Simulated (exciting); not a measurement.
# Electron–core-hole interaction in the O K spectrum of BaTiO3

How far do the exchange and direct terms reshape the O K edge of BaTiO3?

Main program and level: exciting sodium; X-ray absorption, core-level Bethe-Salpeter equation, exchange and statically screened direct term, Tamm-Dancoff, all-electron LAPW+lo LDA.

Most raw output is cut from this account.

### 1. Starting point

The structure is cubic, space group Pm-3m (No. 221). Conventional cell: a = 4.006 Å, b = 4.006 Å, c = 4.006 Å, α = 90.00°, β = 90.00°, γ = 90.00°. Ba has 12 O at 2.83 Å nearest. Ti has 6 O at 2.00 Å nearest. O has 2 Ti at 2.00 Å and 4 Ba at 2.83 Å nearest. Farther neighbours and most contacts between anions are not listed.

Structure file:

```
Ba Ti O
1.0
     4.00600    0.00000    0.00000
     0.00000    4.00600    0.00000
     0.00000    0.00000    4.00600
Ba Ti O
1 1 3
Direct
  0.50000 0.50000 0.50000
  0.00000 0.00000 0.00000
  0.00000 0.00000 0.50000
  0.00000 0.50000 0.00000
  0.50000 0.00000 0.00000
```

Differences between curves are given as r.m.s. difference over r.m.s. height.

### 2. Ground state

The species files are the program's own, with muffin-tin radii set in the input.

input.xml reads:

```
<input>
  <title>BaTiO3</title>
  <structure speciespath="." autormt="false" epslat="1.0e-5">
    <crystal>
      <basevect>7.5702428539 0.0000000000 0.0000000000</basevect>
      <basevect>0.0000000000 7.5702428539 0.0000000000</basevect>
      <basevect>0.0000000000 0.0000000000 7.5702428539</basevect>
    </crystal>
    <species speciesfile="Ba.xml" rmt="2.341">
      <atom coord="0.5000000000 0.5000000000 0.5000000000"/>
    </species>
    <species speciesfile="Ti.xml" rmt="2.128">
      <atom coord="0.0000000000 0.0000000000 0.0000000000"/>
    </species>
    <species speciesfile="O.xml" rmt="1.543">
      <atom coord="0.0000000000 0.0000000000 0.5000000000"/>
      <atom coord="0.0000000000 0.5000000000 0.0000000000"/>
      <atom coord="0.5000000000 0.0000000000 0.0000000000"/>
    </species>
  </structure>
  <groundstate do="fromscratch" xctype="LDA_PW" ngridk="4 4 4" rgkmax="7" gmaxvr="14" nempty="8" swidth="0.001" maxscl="100" epsengy="1e-5"/>
</input>
```

Started as:

```bash
$ OMP_NUM_THREADS=1 mpirun -n 2 exciting
```

Run time: 87 s. Hardware: 2 MPI ranks of Arm Neoverse V1, shared host.

The warnings file holds hints only, no warning.

The mesh shows a gap of 1.69 eV. Core levels (Dirac, from the valence top):

```tsv
atom	level	energy (eV)
O	1s1/2	-500.1
```

### 3. A richer basis for the empty states

Each species file gets more local orbitals, built from u and its energy derivative at 0.15 Ha and u at 0.9 Ha.

input.xml is that of step 2.

SPECIES.xml, added lines reads:

```
<lo l="L">  <!-- L = 0, 1, 2, and 3 from Cs on -->
  <wf matchingOrder="0" trialEnergy="0.1500" searchE="false"/>
  <wf matchingOrder="1" trialEnergy="0.1500" searchE="false"/>
  <wf matchingOrder="0" trialEnergy="0.9000" searchE="false"/>
</lo>
```

Started as:

```bash
$ OMP_NUM_THREADS=1 mpirun -n 2 exciting
```

Run time: 90 s. Hardware: 2 MPI ranks.

Against the first ground state the total energy moves by -10 meV an atom and the gap by 0.00 eV.

### 4. Screening, kernels and BSE for O atom 3

The absorber has 2 Ti at 2.00 Å (linear, site symmetry 4/mmm).

Edit input.xml of step 3 so:

```diff
@@ -20,3 +20,20 @@
   </structure>
-  <groundstate do="fromscratch" xctype="LDA_PW" ngridk="4 4 4" rgkmax="7" gmaxvr="14" nempty="8" swidth="0.001" maxscl="100" epsengy="1e-5"/>
+  <groundstate do="skip" xctype="LDA_PW" ngridk="4 4 4" rgkmax="7" gmaxvr="14" nempty="8" swidth="0.001" maxscl="100" epsengy="1e-5"/>
+  <xs xstype="BSE" ngridk="4 4 4" ngridq="4 4 4" vkloff="0.097 0.273 0.493" rgkmax="7" nempty="45" gqmax="3" lmaxapwwf="5" lmaxemat="2" broad="0.01654" tevout="true">
+    <energywindow intv="17.997 19.614" points="439"/>
+    <screening screentype="full" nempty="65"/>
+    <BSE xas="true" xasspecies="3" xasatom="1" xasedge="K" bsetype="singlet" nstlxas="1 41"/>
+    <qpointset>
+      <qpoint>0 0 0</qpoint>
+    </qpointset>
+    <plan>
+      <doonly task="xsgeneigvec"/>
+      <doonly task="writepmatxs"/>
+      <doonly task="scrgeneigvec"/>
+      <doonly task="scrwritepmat"/>
+      <doonly task="screen"/>
+      <doonly task="scrcoulint"/>
+      <doonly task="exccoulint"/>
+    </plan>
+  </xs>
 </input>
```

input.xml for the last start (plan only) reads:

```
  <plan>
    <doonly task="bse"/>
  </plan>
```

Started as:

```bash
$ OMP_NUM_THREADS=1 mpirun -n 2 exciting
$ OMP_NUM_THREADS=2 exciting
```

Elapsed: 47 min, on 2 MPI ranks.

Wall time by task: xsgeneigvec 33 s, writepmatxs 15 s, scrgeneigvec 31 s, scrwritepmat 8.6 s, screen 6.4 min, scrcoulint 20 min, exccoulint 17 min, bse 1.9 min.

The O K spectrum of O atom 3 (energy from the Kohn–Sham onset, core level to the lowest empty state found on the meshes used, 501.72 eV; the ground-state mesh sets it, and the shifted mesh has its lowest transition 0.13 eV above it; Im ε scaled to the maximum of the singlet run; cut below the end of the band set):

```tsv
E (eV)	Im ε
-4.5	0.02
-4.0	0.03
-3.5	0.03
-3.0	0.04
-2.5	0.06
-2.0	0.08
-1.5	0.13
-1.0	0.25
-0.5	0.64
0.0	0.99
0.5	0.86
1.0	0.53
1.5	0.50
2.0	0.72
2.5	0.55
3.0	0.48
3.5	0.54
4.0	0.64
4.5	0.71
5.0	0.78
5.5	0.79
6.0	0.80
6.5	0.78
7.0	0.65
7.5	0.47
8.0	0.42
8.5	0.42
9.0	0.43
9.5	0.31
10.0	0.28
10.5	0.31
11.0	0.33
11.5	0.36
12.0	0.49
12.5	0.52
13.0	0.55
13.5	0.75
14.0	0.61
14.5	0.51
15.0	0.47
15.5	0.37
16.0	0.29
16.5	0.24
17.0	0.19
17.5	0.18
18.0	0.21
18.5	0.26
19.0	0.25
19.5	0.24
20.0	0.25
20.5	0.32
21.0	0.30
21.5	0.24
22.0	0.23
22.5	0.20
23.0	0.15
23.5	0.11
24.0	0.11
24.5	0.12
25.0	0.13
25.5	0.13
26.0	0.13
26.5	0.13
```

Maxima (height): -0.1 eV (1.00), 1.9 eV (0.72), 5.9 eV (0.80), 8.8 eV (0.43), 12.3 eV (0.54), 13.6 eV (0.77) and 20.7 eV (0.33); 1 lower ones aren't listed.

The Hamiltonian has 5248 rows. The lowest groups of eigenvalues and the brightest ones, on the scale above (the program counts from the shifted mesh's onset, 0.13 eV higher). Core spinors bring spin-forbidden partners, so dark means forbidden by spin or by symmetry, and the shifted mesh splits states that symmetry would keep together:

```tsv
energy (eV)	states within 10 meV	relative strength
-0.346	2	8.8e-4
-0.314	2	0.0011
-0.299	2	0.0017
-0.242	2	1.1e-4
-0.223	1	dark
-0.203	1	0.92
-0.163	1	0.99
0.395	4	0.35
1.973	3	1.00
12.181	1	0.67
13.605	2	0.29
13.620	3	0.73
```

### 5. Independent particles

Edit input.xml of step 4 so:

```diff
@@ -24,3 +24,3 @@
     <screening screentype="full" nempty="65"/>
-    <BSE xas="true" xasspecies="3" xasatom="1" xasedge="K" bsetype="singlet" nstlxas="1 41"/>
+    <BSE xas="true" xasspecies="3" xasatom="1" xasedge="K" bsetype="IP" nstlxas="1 41"/>
     <qpointset>
@@ -29,9 +29,3 @@
     <plan>
-      <doonly task="xsgeneigvec"/>
-      <doonly task="writepmatxs"/>
-      <doonly task="scrgeneigvec"/>
-      <doonly task="scrwritepmat"/>
-      <doonly task="screen"/>
-      <doonly task="scrcoulint"/>
-      <doonly task="exccoulint"/>
+      <doonly task="bse"/>
     </plan>
```

Started as:

```bash
$ OMP_NUM_THREADS=2 exciting
```

The job ended after 3 s (2 threads).

Maxima (height): 1.7 eV (0.78), 5.7 eV (0.76), 7.5 eV (0.77), 9.8 eV (0.52) and 15.5 eV (0.84); 3 lower ones aren't listed. The spectrum differs from the singlet run by 50 % r.m.s. Moving the earlier curve by +1.6 eV leaves 25 %. The highest maximum lies at 15.5 eV (0.84), against -0.1 eV (1.00).

### 6. Exchange alone

Edit input.xml of step 5 so:

```diff
@@ -24,3 +24,3 @@
     <screening screentype="full" nempty="65"/>
-    <BSE xas="true" xasspecies="3" xasatom="1" xasedge="K" bsetype="IP" nstlxas="1 41"/>
+    <BSE xas="true" xasspecies="3" xasatom="1" xasedge="K" bsetype="RPA" nstlxas="1 41"/>
     <qpointset>
```

Started as:

```bash
$ OMP_NUM_THREADS=2 exciting
```

The job ended after 1.9 min (2 threads).

Maxima (height): 1.7 eV (0.76), 5.7 eV (0.75), 7.5 eV (0.76), 9.8 eV (0.52) and 15.6 eV (0.86); 3 lower ones aren't listed. Against the independent-particle run the r.m.s. difference is 3 %.

### 7. Broadening

Changed against the first singlet run: half width (eV) from 0.45 to 1.35.

Edit input.xml of step 6 so:

```diff
@@ -21,6 +21,6 @@
   <groundstate do="skip" xctype="LDA_PW" ngridk="4 4 4" rgkmax="7" gmaxvr="14" nempty="8" swidth="0.001" maxscl="100" epsengy="1e-5"/>
-  <xs xstype="BSE" ngridk="4 4 4" ngridq="4 4 4" vkloff="0.097 0.273 0.493" rgkmax="7" nempty="45" gqmax="3" lmaxapwwf="5" lmaxemat="2" broad="0.01654" tevout="true">
+  <xs xstype="BSE" ngridk="4 4 4" ngridq="4 4 4" vkloff="0.097 0.273 0.493" rgkmax="7" nempty="45" gqmax="3" lmaxapwwf="5" lmaxemat="2" broad="0.04961" tevout="true">
     <energywindow intv="17.997 19.614" points="439"/>
     <screening screentype="full" nempty="65"/>
-    <BSE xas="true" xasspecies="3" xasatom="1" xasedge="K" bsetype="RPA" nstlxas="1 41"/>
+    <BSE xas="true" xasspecies="3" xasatom="1" xasedge="K" bsetype="singlet" nstlxas="1 41"/>
     <qpointset>
```

Started as:

```bash
$ OMP_NUM_THREADS=2 exciting
```

The job ended after 1.9 min (2 threads).

Against the singlet run the r.m.s. difference is 23 %. The highest maximum lies at 5.5 eV (0.65), against -0.1 eV (1.00). Only the width of each line changes; the area stays. A table step wider than the lines misses their tops.

```tsv
E (eV)	first run	this run
-11.0	0.01	0.02
-10.0	0.01	0.02
-9.0	0.01	0.03
-8.0	0.01	0.03
-7.0	0.01	0.04
-6.0	0.02	0.05
-5.0	0.02	0.06
-4.0	0.03	0.08
-3.0	0.04	0.12
-2.0	0.08	0.20
-1.0	0.25	0.36
0.0	0.99	0.56
1.0	0.53	0.56
2.0	0.72	0.55
3.0	0.48	0.54
4.0	0.64	0.59
5.0	0.78	0.64
6.0	0.80	0.64
7.0	0.65	0.56
8.0	0.42	0.46
9.0	0.43	0.41
10.0	0.28	0.37
11.0	0.33	0.38
12.0	0.49	0.44
13.0	0.55	0.49
14.0	0.61	0.49
15.0	0.47	0.41
16.0	0.29	0.32
17.0	0.19	0.26
18.0	0.21	0.24
19.0	0.25	0.25
20.0	0.25	0.25
21.0	0.30	0.25
22.0	0.23	0.21
23.0	0.15	0.17
24.0	0.11	0.15
25.0	0.13	0.14
26.0	0.13	0.15
```

### 8. Local-field cutoff

Changed against the first singlet run: cutoff of the kernels (bohr⁻¹) from 3 to 2.

Edit input.xml of step 7 so:

```diff
@@ -21,3 +21,3 @@
   <groundstate do="skip" xctype="LDA_PW" ngridk="4 4 4" rgkmax="7" gmaxvr="14" nempty="8" swidth="0.001" maxscl="100" epsengy="1e-5"/>
-  <xs xstype="BSE" ngridk="4 4 4" ngridq="4 4 4" vkloff="0.097 0.273 0.493" rgkmax="7" nempty="45" gqmax="3" lmaxapwwf="5" lmaxemat="2" broad="0.04961" tevout="true">
+  <xs xstype="BSE" ngridk="4 4 4" ngridq="4 4 4" vkloff="0.097 0.273 0.493" rgkmax="7" nempty="45" gqmax="2" lmaxapwwf="5" lmaxemat="2" broad="0.01654" tevout="true">
     <energywindow intv="17.997 19.614" points="439"/>
@@ -29,3 +29,6 @@
     <plan>
-      <doonly task="bse"/>
+      <doonly task="xsgeneigvec"/>
+      <doonly task="screen"/>
+      <doonly task="scrcoulint"/>
+      <doonly task="exccoulint"/>
     </plan>
```

Started as:

```bash
$ OMP_NUM_THREADS=1 mpirun -n 2 exciting
```

The job ended after 12 min (2 MPI ranks).

The run was cut off at its time limit.

### 9. From independent particles to the full kernel

```tsv
level	curve passes 0.15 (eV)	highest maximum (eV)	its height
IP	0.1	15.5	0.84
RPA	0.1	15.6	0.86
singlet	-1.4	-0.1	1.00
```

```tsv
E (eV)	IP	RPA	singlet
-4.0	0.01	0.01	0.03
-3.0	0.02	0.02	0.04
-2.0	0.03	0.03	0.08
-1.0	0.05	0.05	0.25
0.0	0.14	0.13	0.99
1.0	0.36	0.34	0.53
2.0	0.67	0.67	0.72
3.0	0.33	0.32	0.48
4.0	0.33	0.31	0.64
5.0	0.60	0.57	0.78
6.0	0.71	0.71	0.80
7.0	0.68	0.67	0.65
8.0	0.65	0.65	0.42
9.0	0.47	0.47	0.43
10.0	0.46	0.46	0.28
11.0	0.33	0.33	0.33
12.0	0.34	0.34	0.49
13.0	0.41	0.40	0.55
14.0	0.48	0.47	0.61
15.0	0.82	0.81	0.47
16.0	0.74	0.77	0.29
17.0	0.41	0.43	0.19
18.0	0.25	0.25	0.21
19.0	0.31	0.32	0.25
20.0	0.27	0.27	0.25
21.0	0.36	0.36	0.30
22.0	0.39	0.40	0.23
23.0	0.31	0.32	0.15
24.0	0.16	0.17	0.11
25.0	0.16	0.16	0.13
26.0	0.16	0.16	0.13
```

### 10. Outcome

| Property | Result |
| --- | --- |
| absorber and edge | O K, atom 3 |
| surroundings | 2 Ti at 2.00 Å (linear, site symmetry 4/mmm) |
| first bright state | -0.20 eV from the Kohn–Sham onset, on this mesh |
| highest maximum | -0.1 eV |
| cost of the BSE run | 47 min on 2 MPI ranks of Arm Neoverse V1, shared host; the last task ran on as many threads |

**Reading.** Is a core exciton bound? Undecided on this mesh: the first bright state (over 5 % of the brightest) lies at -0.20 eV from the Kohn–Sham onset and at -0.33 eV from the lowest bare transition of its own mesh; weaker or dark states reach down to -0.35 eV. Changing the half width (eV) from 0.45 to 1.35 alters the spectrum by 23 % r.m.s. Exchange alone changes the independent-particle spectrum by 3 % r.m.s. With 64 k points the binding energies are rough, and fine structure above the first lines is partly noise of the mesh. Exchange and the short-range direct term aren't converged in the kernel cutoff. The zero comes from the unshifted 4×4×4 ground-state mesh; it is exact only where the band minimum lies on that mesh. The Kohn–Sham onset, 502 eV, is no photon energy: the scale needs a rigid shift. No quasiparticle correction widens the gap or stretches the bands. Vibrations and energy-dependent lifetimes are left out. The structure is a published determination, not relaxed.

[Logs are printed without paths, hosts, clocks, repeated set-up lines and the standing remarks that a program may print on its own settings, such as how far it seeks lower states.]

[Hosts, paths, dates, database ids (printed as entryN), source tags and the programs' standing remarks are cut or masked in the printed files.]
